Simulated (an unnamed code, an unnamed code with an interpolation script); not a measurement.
# Na3P (P6_3/mmc): quasiparticle bands by Wannier interpolation, part 2 of 2

Wanted: quasiparticle gap and band widths of Na3P (P6_3/mmc) over the whole zone.

unnamed code; LDA, Wannier functions and G0W0, plane waves, PAW. Known limits of the many-body steps: not at the basis limit; mesh may overstate the screening; coarse k mesh.

So far. Step 2 (LDA bands): The gap is direct, at Γ. Step 3 (Wannier functions (Na:3s P:3p) on 12×12×4): Near the gap the model misses directly solved bands by 1.5 meV r.m.s. and by 13 meV at most in the window tested. This tests the starting bands, not the corrections carried with them.

### Step 4. G0W0 at every point of the mesh: 6×6×2 mesh, 788 empty bands, screening to 150 eV, PAW set soft_1 files

Now the one-shot GW correction: screening in the RPA, then the self-energy of the levels asked for.

This step: G0W0 on LDA, plane waves, PAW; PAW set soft_1.

input.yaml

```yaml
crystal:
  lattice:
    - [4.98, 0.0, 0.0]
    - [-2.49, 4.3128065108, 0.0]
    - [0.0, 0.0, 8.797]
  atoms:
    - { symbol: Na, position: [0.0, 0.0, 0.25] }
    - { symbol: Na, position: [0.0, 0.0, 0.75] }
    - { symbol: Na, position: [0.3333333333, 0.6666666667, 0.583] }
    - { symbol: Na, position: [0.6666666667, 0.3333333333, 0.083] }
    - { symbol: Na, position: [0.3333333333, 0.6666666667, 0.917] }
    - { symbol: Na, position: [0.6666666667, 0.3333333333, 0.417] }
    - { symbol: P, position: [0.3333333333, 0.6666666667, 0.25] }
    - { symbol: P, position: [0.6666666667, 0.3333333333, 0.75] }
kpoints:
  mp_grid: { grid: [6, 6, 2] }
hamiltonian:
  xc: lda
  pseudopotentials: { kind: paw, paw: { folder: soft_1 }, xc_functional: pbe }
scf:
  occupations: { method: fixed }
gw:
  n_empty_bands: 788
  ecut_chi: 150.0
  qp_bands: [v6, c2]
  screening: { model: contour_deformation }
```

The run is started by

```
$ dft run input.yaml --threads 2 --pin off --max-ram 92160MiB --backend cuda --events-out ev --progress --plain --runs-dir out --devices 1 --max-vram 13GiB
```

Numbers of over 12 decimals in the logs are rounded to 6 here.

Log:

```text
GPUs: using 1 of 1 available (devices: 1).
[...]
GPU FFT provider: cuFFT
GPU libraries: cuBLAS 13.8.2, cuFFT 12.4.0, cuSOLVER 12.3.4
Crystal: 8 atoms, lattice volume = 188.940 Å³
Basis set: ecut = 420 eV, 3695 PW (Γ)
Bands: 40, of which v1, the nominal top of the filled ones, is band 32 counted from 1 (31 counted from 0)
Symmetry: 24 space group operations
[...]
k-points: 14 of 72
[...]
GPU buffer pool allocated for 77760 grid points (all kernels)
[...]
SCF iter   1: F=—  HF=-10254.812082 eV  |F-HF|=—  |Δ(HF+E_count)|=         —  Δρ=1.85e-2  dr2=1.31e0  ethr=3.10e-3  ⟨swp⟩=5.2  Hψ=2094  notcnv=0  defer=74
[...]
SCF iter   8: F=-10254.470213 eV  HF=-10254.470213 eV  |F-HF|=1.11e-9  |Δ(HF+E_count)|=   2.16e-8  Δρ=1.51e-6  dr2=5.48e-9  ethr=1.56e-10  ⟨swp⟩=12.4  Hψ=2471  notcnv=0
SCF 1 converged in 8 iterations: F = -10254.470213 eV  dr2 = 5.48e-9
[...]
G₀W₀ screening: q 1/14
[... further progress lines ...]
SCF converged after 8 iterations
Free energy (F): -10254.470213 eV
[...]
Internal energy: -10254.470213 eV  (E = F + TS)
E sigma→0 (E₀):  -10254.470213 eV
Fermi energy:    2.859227 eV
[...]
--- Band table (eV; the first three rows and the last of 14) ---
  k-point 0: bands = [... 28 lower, 2.7300, 2.7300, 2.8592, 2.8592, 3.1911, 5.1436, 6.9705, 7.3696, ... 4 higher]
  k-point 1: bands = [... 28 lower, 2.7939, 2.7939, 2.7939, 2.7939, 4.6662, 4.6662, 6.8728, 6.8728, ... 4 higher]
  k-point 2: bands = [... 28 lower, 2.1584, 2.5857, 2.6842, 2.8096, 4.1498, 5.8010, 6.3532, 6.8723, ... 4 higher]
  k-point 13: bands = [... 28 lower, 1.4292, 1.4292, 2.4752, 2.4752, 5.5290, 5.5290, 5.7596, 5.7596, ... 4 higher]
--- G₀W₀: contour deformation, 8 samples at zero and on the imaginary axis and 2 off it, 72 q-points, 788 empty bands' worth ---
  eigenvalues of the whole cell's RPA ε∞ on this k-mesh (on a slab, of 1 + 4πα/V) = 18.2015, 37.2911, 37.2911; static W/v taken at q = 0 is 0.036554
  bands read: the sum over 820 bands ends inside a degenerate multiplet in 2 slots, whose members it reads at an even weight; the widest, k=1: bands 819 to 822 (counted from 1) at 2/4 each
  `?` marks the rows in doubt; gw_qp.tsv's column doubts and the gw_qp event give each row's grounds
    ik  band        ε_KS         Σx   Σc(E_QP)       V_xc       Z   E_QP_lin       E_QP  E_QP is
     0    27      0.6463   -12.4325     2.5287    -9.6023  0.5598     0.3201     0.3449  root ?
     0    28      2.6987   -13.8988     1.5520   -11.9448  0.6347     2.2586     2.2967  root
     0    29      2.7300   -13.9546     1.5422   -12.0055  0.6371     2.2837     2.3231  root
     0    30      2.7300   -13.9546     1.5422   -12.0055  0.6371     2.2837     2.3231  root
     0    31      2.8592   -13.8669     1.3754   -12.0924  0.6395     2.4234     2.4602  root
     0    32      2.8592   -13.8669     1.3754   -12.0924  0.6395     2.4234     2.4602  root
     0    33      3.1911    -6.1002    -2.7647    -9.0246  0.6914     3.3544     3.3508  root
     0    34      5.1436    -5.7467    -3.6525    -9.7182  0.6884     5.4928     5.4626  root
     1    27      1.3090   -12.3280     1.9410   -10.0657  0.6024     0.9563     0.9878  root
     1    28      1.3090   -12.3280     1.9410   -10.0657  0.6024     0.9563     0.9878  root
     1    29      2.7939   -13.9398     1.4862   -12.0487  0.6381     2.3503     2.3890  root
     1    30      2.7939   -13.9398     1.4862   -12.0487  0.6381     2.3503     2.3890  root
     1    31      2.7939   -13.9398     1.4862   -12.0487  0.6381     2.3503     2.3890  root
     1    32      2.7939   -13.9398     1.4862   -12.0487  0.6381     2.3503     2.3890  root
     1    33      4.6662    -6.9330    -3.2555   -10.3828  0.6767     4.8667     4.8605  root
[...]
2    27      0.8166   -12.4531     2.4189    -9.7219  0.5692     0.4752     0.5044  root ?
[...]
4    27      1.0812   -12.7681     2.2156   -10.2386  0.5831     0.7392     0.7673  root ?
     4    28      1.2821   -12.6050     2.1325   -10.1239  0.5956     0.9039     0.9335  root ?
     4    29      1.4176   -13.1355     2.0874   -10.7095  0.5961     1.0486     1.0789  root ?
[...]
5    27      1.0207   -12.7492     2.2644   -10.1709  0.5810     0.6797     0.7069  root ?
     5    28      1.0207   -12.7492     2.2644   -10.1709  0.5810     0.6797     0.7069  root ?
[...]
6    27      0.7683   -12.8389     2.4879   -10.0489  0.5615     0.4422     0.4662  root ?
     6    28      1.1300   -13.1278     2.2827   -10.5221  0.5830     0.7720     0.8070  root ?
[...]
6    31      2.2776   -13.7989     1.7894   -11.6014  0.6279     1.8288     1.8696  root ?
[...]
7    27      0.7999   -12.8792     2.4785   -10.0970  0.5626     0.4708     0.4962  root ?
     7    28      0.7999   -12.8792     2.4785   -10.0970  0.5626     0.4708     0.4962  root ?
[...]
8    27      1.1368   -12.5357     2.2247    -9.9819  0.5885     0.7685     0.8078  root ?
[...]
9    27      1.1660   -12.6269     2.1171   -10.1920  0.5923     0.8187     0.8482  root ?
[...]
12    29      1.3867   -13.1981     2.1513   -10.7029  0.5936     1.0135     1.0428  root ?
[...]
12    34      6.3835    -4.8837    -4.0303    -8.9703  0.6249     6.4403     6.4399  root
    13    27      1.1724   -13.0605     2.2846   -10.4511  0.5826     0.8114     0.8476  root ?
    13    28      1.1724   -13.0605     2.2846   -10.4511  0.5826     0.8114     0.8476  root ?
    13    29      1.4292   -12.8842     2.0864   -10.4474  0.5978     1.0481     1.0788  root ?
    13    30      1.4292   -12.8842     2.0864   -10.4474  0.5978     1.0481     1.0788  root ?
    13    31      2.4752   -13.8862     1.6671   -11.8153  0.6319     2.0326     2.0715  root
    13    32      2.4752   -13.8862     1.6671   -11.8153  0.6319     2.0326     2.0715  root
    13    33      5.5290    -4.3110    -3.6402    -8.0382  0.6588     5.6170     5.6159  root
    13    34      5.5290    -4.3110    -3.6402    -8.0382  0.6588     5.6170     5.6159  root
```

Run time: 3.2 min. Hardware: 1 × NVIDIA H100 80GB HBM3 (shared by 6 runs) with 2 threads of AMD EPYC 7R13 (Zen 3), shared host; peak memory 2.3 GiB; 5.3 min of CPU time.

Numbers from this step:

| Property | Result |
| --- | --- |
| bands summed | 820 |
| RPA ε∞ on this mesh (eigenvalues) | 18.20, 37.29, 37.29 |
| plane waves in the screening matrix | 761 |
| q-points in the mesh | 72 |
| G0W0 gap on the mesh | 0.8906 eV |
| k of the valence top | 0, 0, 0 |
| k of the conduction bottom | 0, 0, 0 |
| starting gap on the mesh | 0.3319 eV |
| Z at the valence top | 0.6395 |
| Z at the conduction bottom | 0.6914 |
| least direct G0W0 gap on the computed points | 0.8906 eV |

The gap on the mesh goes from 0.33 eV to 0.89 eV, a correction of +0.56 eV. Between the two edge states, bare exchange in place of the xc potential would open the gap by 4.70 eV, and correlation takes back 4.14 eV.

### Step 5. Interpolating the corrections

A script adds the corrections, carried to the Wannier functions and back, to the LDA levels, along the path and on a 13×13×9 mesh.

| Item | Value |
| --- | --- |
| G0W0 gap over the zone | 0.891 eV |
| valence top at | Γ |
| conduction bottom at | Γ |
| starting gap over the zone | 0.332 eV |
| least direct G0W0 gap | 0.891 eV |
| G0W0 gap on the mesh | 0.8906 eV |
| valence width, start | 2.213 eV |
| valence width, G0W0 | 2.115 eV |
| gap by a rigid shift | 0.8908 eV |

Levels solved directly plus the interpolated quasiparticle correction. Limits: finite bands, cutoff and mesh. Quasiparticle bands along the path, in eV, zero at the valence-band top of each set:

```
    point  band 29  band 30  band 31  band 32  band 33
        Γ    -0.14    -0.14     0.00     0.00     0.89
  halfway    -1.06    -0.40    -0.22    -0.12     2.27
        M    -1.11    -0.59    -0.58    -0.25     2.61
  halfway    -1.02    -0.98    -0.62    -0.61     2.46
        K    -1.42    -1.01    -0.77    -0.77     2.28
  halfway    -1.21    -0.54    -0.32    -0.25     2.61
        Γ    -0.14    -0.14     0.00     0.00     0.89
  halfway    -0.12    -0.12    -0.02    -0.02     1.55
        A    -0.07    -0.07    -0.07    -0.07     2.36
  halfway    -0.68    -0.68    -0.27    -0.27     2.79
        L    -0.57    -0.57    -0.43    -0.43     2.30
  halfway    -0.93    -0.93    -0.43    -0.43     2.68
        H    -1.38    -1.38    -0.39    -0.39     3.21
  halfway    -0.68    -0.68    -0.44    -0.44     2.92
        A    -0.07    -0.07    -0.07    -0.07     2.36
jump to L    -0.57    -0.57    -0.43    -0.43     2.30
  halfway    -0.94    -0.55    -0.45    -0.30     2.20
        M    -1.11    -0.59    -0.58    -0.25     2.61
jump to H    -1.38    -1.38    -0.39    -0.39     3.21
  halfway    -1.53    -1.14    -0.56    -0.56     2.56
        K    -1.42    -1.01    -0.77    -0.77     2.28
```

The same for LDA:

```
point  band 29  band 30  band 31  band 32  band 33
    Γ    -0.13    -0.13     0.00     0.00     0.33
    M    -1.13    -0.60    -0.58    -0.24     2.06
    K    -1.47    -1.03    -0.78    -0.78     1.75
    Γ    -0.13    -0.13     0.00     0.00     0.33
    A    -0.07    -0.07    -0.07    -0.07     1.81
    L    -0.58    -0.58    -0.42    -0.42     1.75
    H    -1.43    -1.43    -0.38    -0.38     2.67
    A    -0.07    -0.07    -0.07    -0.07     1.81
    L    -0.58    -0.58    -0.42    -0.42     1.75
    M    -1.13    -0.60    -0.58    -0.24     2.06
    H    -1.43    -1.43    -0.38    -0.38     2.67
    K    -1.47    -1.03    -0.78    -0.78     1.75
```

The first set of quasiparticle bands as a text plot (rows in eV):

```
    3.1 |                                      ++            +
    2.9 |      +         +            +       +  ++++++
    2.7 |     + +++     + +         ++ +     +         +    + +
    2.4 |    +     ++ ++           +    +++++           +      +
    2.2 |            +     +      +                      +++    +
    2.0 |   +
    1.8 |  +                +    +
    1.5 |
    1.3 | +                  +  +
    1.1 |+                    +
    0.9 |                      +
    0.7 |
    0.4 |
    0.2 |
    0.0 |****               *********                   *
   -0.2 |*********       ********  *****             **** ***
   -0.5 | *  **** *    ***** *       *  ************* *  *** **
   -0.7 |  *    ******* **  *   *     *******      ***   *  *  **
   -0.9 |   *      ******  **    *           *    *       **
   -1.1 |   *   *****  *  **                  *  *          * ***
   -1.3 |    ***     ** ***       *            **            *  *
   -1.6 |    **************       *****        *    *****   *****
   -1.8 |   * **   ** ***  *     *     ***   ** ****      **
   -2.0 |***    ***         *****         ***            ****
         Γ       M   K         Γ   A       L   H        A|L M|H K
```

Minima of the lowest conduction band, from levels solved directly at the displaced points, plus the interpolated correction; masses are left empty at degenerate points, on flat bands and where the interpolated correction rules the curvature; G0W0 masses are rough. Conduction valleys, by row:

```
point  k (reciprocal lattice)  valleys in the zone  G0W0 level above the valence top (eV)  LDA level above the valence top (eV)  G0W0 principal masses (m_e)  LDA principal masses (m_e)
    Γ       0.000 0.000 0.000                    1                                  0.891                                 0.332            0.112 0.122 0.122           0.062 0.062 0.073
    -      -0.500 0.000 0.331                    6                                  2.154                                 1.619            0.299 0.371 0.706           0.310 0.362 0.725
```

Second differences of levels solved directly at the displaced points, plus the interpolated correction, at the quasiparticle band edges; no spin-orbit coupling; left empty where the band is flat or the interpolated correction rules the curvature. Effective masses, by row:

```
carrier  point  Cartesian direction  band  LDA mass (m_e)  G0W0 mass (m_e)
   hole      Γ                  100    32           7.119            6.857
   hole      Γ                  010    32           7.257            6.973
   hole      Γ                  001    32           5.946            5.319
   hole      Γ                  001    31           5.946            5.319
   hole      Γ                  110    32           7.229            6.953
   hole      Γ                  111    32           6.728            6.291
```

Corrections by starting level (eV, on the run's own energy scale, so only their differences matter):

```
start  correction
-1.56       −0.32
-1.20       −0.37
-0.91       −0.38
-0.69       −0.39
-0.58       −0.39
-0.49       −0.41
-0.42       −0.41
-0.32       −0.40
-0.17       −0.40
-0.07       −0.40
 0.00       −0.40
 0.00       −0.40
 0.33       +0.16
 1.75       +0.17
 2.06       +0.10
 2.24       +0.15
 2.48       +0.11
 3.52       +0.06
```

### Step 6. HSE06 bands, for comparison

This step: DFT, HSE06, plane waves, PAW; PAW set soft_1.

Changes to input.yaml since step 4:

```diff
@@ -16,11 +16,15 @@
   mp_grid: { grid: [6, 6, 2] }
+  band_path:
+    path:
+      - [[0.0, 0.0, 0.0], [0.5, 0.0, 0.0], [0.33333333, 0.33333333, 0.0], [0.0, 0.0, 0.0], [0.0, 0.0, 0.5], [0.5, 0.0, 0.5], [0.33333333, 0.33333333, 0.5], [0.0, 0.0, 0.5]]
+      - [[0.5, 0.0, 0.5], [0.5, 0.0, 0.0]]
+      - [[0.33333333, 0.33333333, 0.5], [0.33333333, 0.33333333, 0.0]]
+    npoints: 10
 hamiltonian:
-  xc: lda
-  pseudopotentials: { kind: paw, paw: { folder: soft_1 }, xc_functional: pbe }
+  xc: hse06
+  pseudopotentials: { kind: paw, paw: { folder: soft_1 } }
 scf:
   occupations: { method: fixed }
-gw:
-  n_empty_bands: 788
-  ecut_chi: 150.0
-  qp_bands: [v6, c2]
-  screening: { model: contour_deformation }
+  n_extra_bands: 6
+output:
+  eigenvalues: true
```

Log:

```text
[...]
GPUs: using 1 of 1 available (devices: 1).
[...]
davidson cushion auto → on  (no smearing: the cushion is to keep the highest requested band from converging to the state above it; pin scf.eigensolver.cushion to override)
[...]
GPU FFT provider: cuFFT
GPU libraries: cuBLAS 13.8.2, cuFFT 12.4.0, cuSOLVER 12.3.4
Crystal: 8 atoms, lattice volume = 188.940 Å³
Basis set: ecut = 420 eV, 3695 PW (Γ)
Bands: 38, of which v1, the nominal top of the filled ones, is band 32 counted from 1 (31 counted from 0)
Symmetry: 24 space group operations
[...]
k-points: 14 of 72
[...]
GPU buffer pool allocated for 77760 grid points (all kernels)
[...]
SCF iter   1: F=—  HF=-10432.950115 eV  |F-HF|=—  |Δ(HF+E_count)|=         —  Δρ=2.50e-2  dr2=1.76e0  ethr=1.00e-1  ⟨swp⟩=5.8  Hψ=1461  notcnv=0
[...]
SCF iter   6: F=-10432.684021 eV  HF=-10432.684022 eV  |F-HF|=1.52e-6  |Δ(HF+E_count)|=   5.55e-5  Δρ=4.23e-5  dr2=2.86e-6  ethr=8.28e-8  ⟨swp⟩=4.4  Hψ=1678  notcnv=0  defer=1
SCF 1 stopped early in 6 iterations: F = -10432.684021 eV  dr2 = 2.86e-6
[...]
GPU FFT provider: cuFFT
GPU libraries: cuBLAS 13.8.2, cuFFT 12.4.0, cuSOLVER 12.3.4
[...]
GPU buffer pool allocated for 77760 grid points (all kernels)
[...]
SCF 2 stopped early in 5 iterations: F = -10434.686933 eV  dr2 = 4.40e-6
[...]
hybrid outer 1: dexx = +1.208e-2 eV, tail = 8.16e-5 eV
GPU FFT provider: cuFFT
GPU libraries: cuBLAS 13.8.2, cuFFT 12.4.0, cuSOLVER 12.3.4
GPU buffer pool allocated for 77760 grid points (all kernels)
[...]
Frozen-core exchange: fock
SCF iter   1: F=—  HF=-10434.686398 eV  |F-HF|=—  |Δ(HF+E_count)|=         —  Δρ=7.14e-5  dr2=4.76e-6  ethr=6.38e-7  ⟨swp⟩=2.0  Hψ=1176  notcnv=0
[...]
SCF iter   4: F=-10434.686397 eV  HF=-10434.686397 eV  |F-HF|=1.24e-9  |Δ(HF+E_count)|=   4.75e-8  Δρ=1.00e-6  dr2=1.72e-9  ethr=1.31e-10  ⟨swp⟩=3.0  Hψ=1522  notcnv=0
SCF 3 converged in 4 iterations: F = -10434.686397 eV  dr2 = 1.72e-9
hybrid outer 2: dexx = +6.756e-7 eV, tail = 1.72e-8 eV, Δε = 2.95e-3 eV (about 8.01e-5 eV left of the loop's levels)
[...]
hybrid SCF converged: 2 outer / 9 inner (+6 warm-up), last move |dexx| = 6.76e-7 eV, tail = 1.72e-8 eV
Stability not checked: this state was not tested for a lower state beside it, because the functional holds exact exchange (a hybrid, or Hartree-Fock), whose exchange loop this test does not read (fock_operator; see scf.lower_state_search)
Free energy (F): -10434.686397 eV
Frozen-core exchange: fock
[...]
Internal energy: -10434.686397 eV  (E = F + TS)
E sigma→0 (E₀):  -10434.686397 eV
Fermi energy:    2.641914 eV
[...]
--- Band table (eV; the first three rows and the last of 14) ---
  k-point 0: bands = [... 28 lower, 2.4978, 2.4978, 2.6419, 2.6419, 3.6947, 5.8653, 7.6185, 8.0210, ... 2 higher]
  k-point 1: bands = [... 28 lower, 2.5689, 2.5689, 2.5689, 2.5689, 5.2357, 5.2357, 7.5648, 7.5648, ... 2 higher]
  k-point 2: bands = [... 28 lower, 1.9429, 2.3419, 2.4577, 2.5872, 4.5843, 6.5134, 6.9086, 7.5432, ... 2 higher]
  k-point 13: bands = [... 28 lower, 1.1365, 1.1365, 2.2266, 2.2266, 5.9946, 5.9946, 6.3909, 6.3909, ... 2 higher]
```

Wall time 4 min (1 × NVIDIA H100 80GB HBM3 (shared by 6 runs) with 2 threads); peak memory 1.4 GiB.

This step gave:

| Property | Result |
| --- | --- |
| filled bands | 32 |
| gap | 1.053 eV |
| valence top at | Γ |
| conduction bottom at | Γ |
| least direct gap | 1.053 eV |

The gap stands +0.72 eV against LDA.

The electronic bands at the labelled points (eV, zero at the top of the highest nominally filled band):

```
    point  band 29  band 30  band 31  band 32  band 33  band 34  band 35  band 36
        Γ    -0.14    -0.14     0.00     0.00     1.05     3.22     4.98     5.38
  halfway    -1.14    -0.43    -0.23    -0.12     2.46     3.67     3.89     5.05
        M    -1.19    -0.64    -0.61    -0.26     2.71     3.06     3.50     5.13
  halfway    -1.09    -1.06    -0.66    -0.64     2.56     3.68     4.12     4.96
        K    -1.55    -1.09    -0.82    -0.82     2.38     4.29     5.04     5.04
  halfway    -1.31    -0.57    -0.34    -0.26     2.79     3.43     4.46     4.67
        Γ    -0.14    -0.14     0.00     0.00     1.05     3.22     4.98     5.38
  halfway    -0.12    -0.12    -0.02    -0.02     1.71     3.11     4.87     5.26
        A    -0.07    -0.07    -0.07    -0.07     2.59     2.59     4.92     4.92
  halfway    -0.72    -0.72    -0.28    -0.28     2.97     2.97     4.60     4.60
        L    -0.61    -0.61    -0.47    -0.47     2.46     2.46     4.53     4.53
  halfway    -1.00    -1.00    -0.46    -0.46     2.84     2.84     4.52     4.52
        H    -1.51    -1.51    -0.42    -0.42     3.35     3.35     3.75     3.75
  halfway    -0.73    -0.73    -0.47    -0.47     3.09     3.09     4.61     4.61
        A    -0.07    -0.07    -0.07    -0.07     2.59     2.59     4.92     4.92
jump to L    -0.61    -0.61    -0.47    -0.47     2.46     2.46     4.53     4.53
  halfway    -0.99    -0.59    -0.51    -0.33     2.37     2.91     4.15     4.57
        M    -1.19    -0.64    -0.61    -0.26     2.71     3.06     3.50     5.13
jump to H    -1.51    -1.51    -0.42    -0.42     3.35     3.35     3.75     3.75
  halfway    -1.69    -1.23    -0.60    -0.60     2.67     4.02     4.15     4.15
        K    -1.55    -1.09    -0.82    -0.82     2.38     4.29     5.04     5.04
```

### Step 7. Outcome

```yaml
lda_gap: 0.33 eV
g0w0_gap_over_the_zone: 0.89 eV, direct
least_direct_g0w0_gap_in_the_model: 0.89 eV
gw_settings: 6×6×2 mesh, 788 empty bands, screening to 150 eV, PAW set soft_1 files
known_limits: not at the basis limit; mesh may overstate the screening; coarse k mesh
```

**Reading.** The Wannier model follows the LDA bands to 1 meV r.m.s. near the gap. The G0W0 gap over the zone is 0.89 eV, direct, from Γ to Γ; on the mesh alone it is 0.89 eV, nearly the same. The valence width in the model goes from 2.21 eV to 2.12 eV. HSE06 gives a gap of 1.05 eV on the same path. Bands and cutoff are finite, so the gap is not at the basis limit. The miss can reach some tenths of an eV and take either sign; the mesh is an error of its own. Above the frozen window of the model the interpolated levels need not meet the computed ones, even at points of the mesh. The 6×6×2 mesh is coarse for this cell (its supercell is 18 Å along the shortest edge). The RPA ε∞ on it, from the LDA start, is 18.20 and 37.29; such meshes misread the long-range screening, most where the gap is narrow. The RPA ε∞ on this mesh reaches over 25; with a narrow direct gap a coarse mesh can overstate it, and the correction is then too small.

[Paths, hosts, dates, memory and timing lines, banners, echoed tables and standing remarks are left out of the program output.]

[Logs are printed without paths, hosts, clocks, repeated set-up lines and the standing remarks that a program may print on its own settings, such as how far it seeks lower states.]

[Runs of the session that timed out or met a known fault of the program may be left out.]

[Hosts, paths, dates, database ids (printed as entryN), source tags and the programs' standing remarks are cut or masked in the printed files.]
